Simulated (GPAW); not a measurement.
Entries from a set of simulations; values are calculated unless marked as measured.

**O K-edge XANES of H4CN2O (P-42_1m)**

Symmetry: P-42_1m, No. 113, tetragonal system. The conventional cell has a = 5.578 Å, b = 5.578 Å, c = 4.686 Å, α = 90.00°, β = 90.00°, γ = 90.00°. Nearest to O lie 1 C at 1.26 Å. Nearest to N lie 2 H at 1.00 Å and 1 C at 1.34 Å. Nearest to C lie 1 O at 1.26 Å and 2 N at 1.34 Å. Nearest to H lie 1 N at 1.00 Å. Nearest to H lie 1 N at 1.00 Å. Farther neighbours and most contacts between anions are not listed.

```yaml
method: X-ray absorption from dipole matrix elements to empty bands, plane-wave PAW LDA (and 1 further level or step)
program: GPAW 26.7.0
settings_of_one_run: absorber element O, edge K, core hole FCH, cutoff 500 eV, 4×3×3 k-mesh, smearing width 0.02 eV, charge keyword 0 e, hole distance 4.686 Å, k mesh spectrum 5×4×4, empty bands 90, core width tabulated 0.1559 eV
cost: 5 runs, 2.7 min in all on 4 MPI ranks of Intel Xeon Platinum 8488C (Sapphire Rapids), shared host (the runs of this entry)
notes: The holes are only 4.7 Å apart, so the shape is probably not converged with cell size; no larger cell was run here. The mesh is coarse (0.28 Å⁻¹ between points), so small maxima may be mesh ripples. The structure is a published determination, not relaxed.
absorber_and_edge: O K, atom 1 of the ground-state input (counted from 1)
surroundings: 1 C at 1.26 Å (terminal, site symmetry 2mm)
highest_intensity_below_16_ev: 4.4 eV above the zero, height 2.02
photon_energy_of_the_zero_with_the_added_terms: 528.1 eV (raw 536.9 eV; LDA puts this hole about 4 eV below PBE, itself good to a few eV)
```

The O K edge of atom 1, with 1 C at 1.26 Å (terminal, site symmetry 2mm), has its highest intensity of the first 16 eV at 4.4 eV above the zero, near 532 eV in photon energy (LDA puts this hole about 4 eV below PBE, itself good to a few eV), 2.0 times the mean level of the first 20 eV (Gaussian full width 0.9 eV up to 4 eV, rising linearly to 3.5 eV at 25 eV). The neutral-cell energy with a spin-polarised hole lies +0.6 eV from the charged-cell zero, a gap made of the charged-cell error and of where the added electron settles.

[Logs are printed without paths, hosts, clocks, repeated set-up lines and the standing remarks that a program may print on its own settings, such as how far it seeks lower states.]

[Hosts, paths, dates, database ids (printed as entryN), source tags and the programs' standing remarks are cut or masked in the printed files.]

[Lists of maxima count a maximum above −3 eV only where it reaches 4 % of the highest in the window and stands out from its surroundings by 2 % of it (1.5 % where it reaches 55 %); shoulders and weaker maxima are passed over, and of the rest the first, up to two pre-edge ones and the few strongest are named.]
